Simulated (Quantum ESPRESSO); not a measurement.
# NiS2 (Vaesite): two couplings from three orders, and a test

Can a spin model with two couplings foretell the energy of a further order of NiS2 (Vaesite)?

Program: Quantum ESPRESSO 7.5. Level of theory: PBE with U = 6 eV on Ni d (ortho-atomic projectors); plane waves with GBRV 1.5 PBE potentials, no spin-orbit coupling. Results are calculated unless marked as measured.

### Step 1. Starting point

It takes space group Pa-3 (No. 205, cubic). Conventional cell: a = 5.687 Å, b = 5.687 Å, c = 5.687 Å, α = 90.00°, β = 90.00°, γ = 90.00°. Nearest to Ni lie 6 S at 2.40 Å. Nearest to S lie 1 S at 2.06 Å and 3 Ni at 2.40 Å. Farther neighbours and most contacts between anions are not listed.

The cell comes from the Crystallography Open Database.

### Step 2. The parallel order

All energies count from this run.

Contents of pw.in:

```
&CONTROL
  calculation = 'scf'
  prefix = 'pwscf'
  outdir = './tmp'
  pseudo_dir = './pseudo'
  disk_io = 'nowf'
  tprnfor = .true.
  tstress = .true.
/
&SYSTEM
  ibrav = 0
  celldm(1) = 8
  nat = 12
  ntyp = 2
  ecutwfc = 40
  ecutrho = 280
  nbnd = 80
  occupations = 'smearing'
  smearing = 'fd'
  degauss = 0.00734986
  nspin = 2
  starting_magnetization(1) = 0.1111
  starting_magnetization(2) = 0
/
&ELECTRONS
  conv_thr = 2.4d-08
  electron_maxstep = 150
  mixing_beta = 0.3
/
ATOMIC_SPECIES
Ni     58.6934 ni_pbe_v1.4.uspp.F.UPF
S      32.0600 s_pbe_v1.4.uspp.F.UPF
CELL_PARAMETERS alat
   1.3434299235730    0.0000000000000    0.0000000000000
   0.0000000000000    1.3434299235730    0.0000000000000
   0.0000000000000    0.0000000000000    1.3434299235730
ATOMIC_POSITIONS crystal
Ni      0.0000000000    0.0000000000    0.0000000000
Ni      0.5000000000    0.0000000000    0.5000000000
Ni      0.5000000000    0.5000000000    0.0000000000
Ni      0.0000000000    0.5000000000    0.5000000000
S       0.3955000000    0.3955000000    0.3955000000
S       0.1045000000    0.6045000000    0.8955000000
S       0.8955000000    0.1045000000    0.6045000000
S       0.6045000000    0.8955000000    0.1045000000
S       0.6045000000    0.6045000000    0.6045000000
S       0.8955000000    0.3955000000    0.1045000000
S       0.1045000000    0.8955000000    0.3955000000
S       0.3955000000    0.1045000000    0.8955000000
K_POINTS automatic
4 4 4 0 0 0
HUBBARD {ortho-atomic}
U Ni-3d 6.0000
```

On the command line:

```sh
> OMP_NUM_THREADS=1 mpirun -n 8 pw.x -nk 8 -in pw.in > pw.out
```

Log:

```text
Program PWSCF v.7.5 starts
     [... lines left out ...]
     number of atoms/cell      =           12
     [... lines left out ...]
     number of electrons       =       120.00
     number of Kohn-Sham states=           80
     kinetic-energy cutoff     =      40.0000  Ry
     charge density cutoff     =     280.0000  Ry
     scf convergence threshold =      2.4E-08
     [... lines left out ...]
     24 Sym. Ops., with inversion, found (18 have fractional translation)
     [... lines left out ...]
     number of k points=    11  Fermi-Dirac smearing, width (Ry)=  0.0073
     [... lines left out ...]
     iteration # 20     ecut=    40.00 Ry     beta= 0.30
     [... lines left out ...]
     Magnetic moment per site  (integrated on atomic sphere of radius R)
     atom   1 (R=0.234)  charge= 16.3227  magn=  1.5270
     atom   2 (R=0.234)  charge= 16.3227  magn=  1.5270
     atom   3 (R=0.234)  charge= 16.3227  magn=  1.5270
     atom   4 (R=0.234)  charge= 16.3227  magn=  1.5270
     atom   5 (R=0.201)  charge=  3.0881  magn=  0.1287
     atom   6 (R=0.201)  charge=  3.0881  magn=  0.1287
     atom   7 (R=0.201)  charge=  3.0881  magn=  0.1287
     atom   8 (R=0.201)  charge=  3.0881  magn=  0.1287
     atom   9 (R=0.201)  charge=  3.0881  magn=  0.1287
     atom  10 (R=0.201)  charge=  3.0881  magn=  0.1287
     atom  11 (R=0.201)  charge=  3.0881  magn=  0.1287
     atom  12 (R=0.201)  charge=  3.0881  magn=  0.1287
     [... lines left out ...]
     Tr[ns(  1)] (up, down, total) =   4.94834  3.44983  8.39817
     [... lines left out ...]
     Tr[ns(  2)] (up, down, total) =   4.94834  3.44983  8.39817
     [... lines left out ...]
     Tr[ns(  3)] (up, down, total) =   4.94834  3.44983  8.39817
     [... lines left out ...]
     Tr[ns(  4)] (up, down, total) =   4.94834  3.44983  8.39817
     [... lines left out ...]
     the Fermi energy is    11.2388 ev
!    total energy              =   -1565.45665055 Ry
     estimated scf accuracy    <       0.00000002 Ry
     smearing contrib. (-TS)   =      -0.00247219 Ry
     [... lines left out ...]
     total magnetization       =     7.90 Bohr mag/cell
     absolute magnetization    =     8.03 Bohr mag/cell
     convergence has been achieved in  20 iterations
     [... lines left out ...]
     Total force =     0.016146     Total SCF correction =     0.000033
     [... lines left out ...]
          total   stress  (Ry/bohr**3)                   (kbar)     P=       58.07
     [... lines left out ...]
   JOB DONE.
```

Run time: 2.8 min. Hardware: 8 MPI ranks of Arm Neoverse N1, shared host; peak memory 1.7 GiB.

Spin moment in the atom's sphere by atom:

```tsv
atom	spin moment in the atom's sphere (μB)
Ni1	1.53
Ni2	1.53
Ni3	1.53
Ni4	1.53
S5	0.13
S6	0.13
S7	0.13
S8	0.13
S9	0.13
S10	0.13
S11	0.13
S12	0.13
```

Numbers from this step:

```yaml
smearing_term_ts: 0.03364 eV
pressure: 5.807 GPa
magnetization: 7.903 μB
absolute_magnetization: 8.027 μB
final_state: ferromagnetic
```

### Step 3. The orders used for the fit

The other orders were run with the same settings, on meshes that hold the same points. Free energies are divided by the number of Ni atoms; q is in fractions of the reciprocal vectors of the first run's cell.

```tsv
order	atoms	mesh	free energy (eV)	eV per Ni	largest moment (μB)
F ++++	12	4×4×4	-21299.1228	-5324.7807	1.53
AF ++--	12	4×4×4	-21299.3311	-5324.8328	1.47
AF q=(1/2,1/2,1/2) +-+-+-+-	24	2×4×4	-42598.6858	-5324.8357	1.47
```

### Step 4. Counting neighbours

With E = −Σ J e_i·e_j over ordered pairs of unit vectors, turning a neighbour from parallel to opposed costs 2J a Ni atom. So an order lies 2 Σ n J over the parallel one, n being the opposed neighbours in each shell.

```tsv
shell	distance (Å)	neighbours	opposed in AF ++--	opposed in AF q=(1/2,1/2,1/2) +-+-+-+-	opposed in AF q=(0,0,1/2) +-+-+--+	opposed in AF q=(0,0,1/2) +-+-+-+-
J1	4.02	12	8	6	6	4
J2	5.69	6	0	6	2	2
J3	6.97	24	16	12	12	16
```

Only J1 and J2 are kept.

### Step 5. Solving

```
2 × 8 × J1 = -52.1 meV    (AF ++--)
2 × 6 × J1 + 2 × 6 × J2 = -55.0 meV    (AF q=(1/2,1/2,1/2) +-+-+-+-)
J1 = -3.26 meV
J2 = -1.33 meV
```

### Step 6. The test

The couplings now give the orders that were left out:

```
2 × 6 × (-3.26) + 2 × 2 × (-1.33) = -44.4 meV    (AF q=(0,0,1/2) +-+-+--+)
2 × 4 × (-3.26) + 2 × 2 × (-1.33) = -31.4 meV    (AF q=(0,0,1/2) +-+-+-+-)
```

The runs themselves:

```tsv
order	atoms	mesh	free energy (eV)	eV per Ni	largest moment (μB)	over the parallel order (meV)	foretold (meV)
AF q=(0,0,1/2) +-+-+--+	24	4×4×2	-42598.6030	-5324.8254	1.49	-44.7	-44.4
AF q=(0,0,1/2) +-+-+-+-	24	4×4×2	-42598.5205	-5324.8151	1.49	-34.4	-31.4
```

### Step 7. What came out

- J1 (Ni–Ni at 4.02 Å): -3.26 meV
- J2 (Ni–Ni at 5.69 Å): -1.33 meV
- largest miss on the orders left out: 3 meV

**Reading.** The model misses the 2 orders left out by 3 meV at most, 5.5 % of the largest energy difference, so it holds on this test. The largest moment changes by 4.0 % between the orders. Shells that were dropped are folded into the couplings or show in the miss. Energies are free energies at an electronic temperature of 1160 K, which lowers moments and differences where the moments are itinerant.

[Logs and program files are shortened in this print: banners, set-up blocks, solver, clock and traceback lines can be left out without a mark of their own.]

[Logs are printed without paths, hosts, clocks, repeated set-up lines and the standing remarks that a program may print on its own settings, such as how far it seeks lower states.]

[Hosts, paths, dates, database ids (printed as entryN), source tags and the programs' standing remarks are cut or masked in the printed files.]

[Where a cell is said to come from a database of computed structures, the database is the Materials Project.]
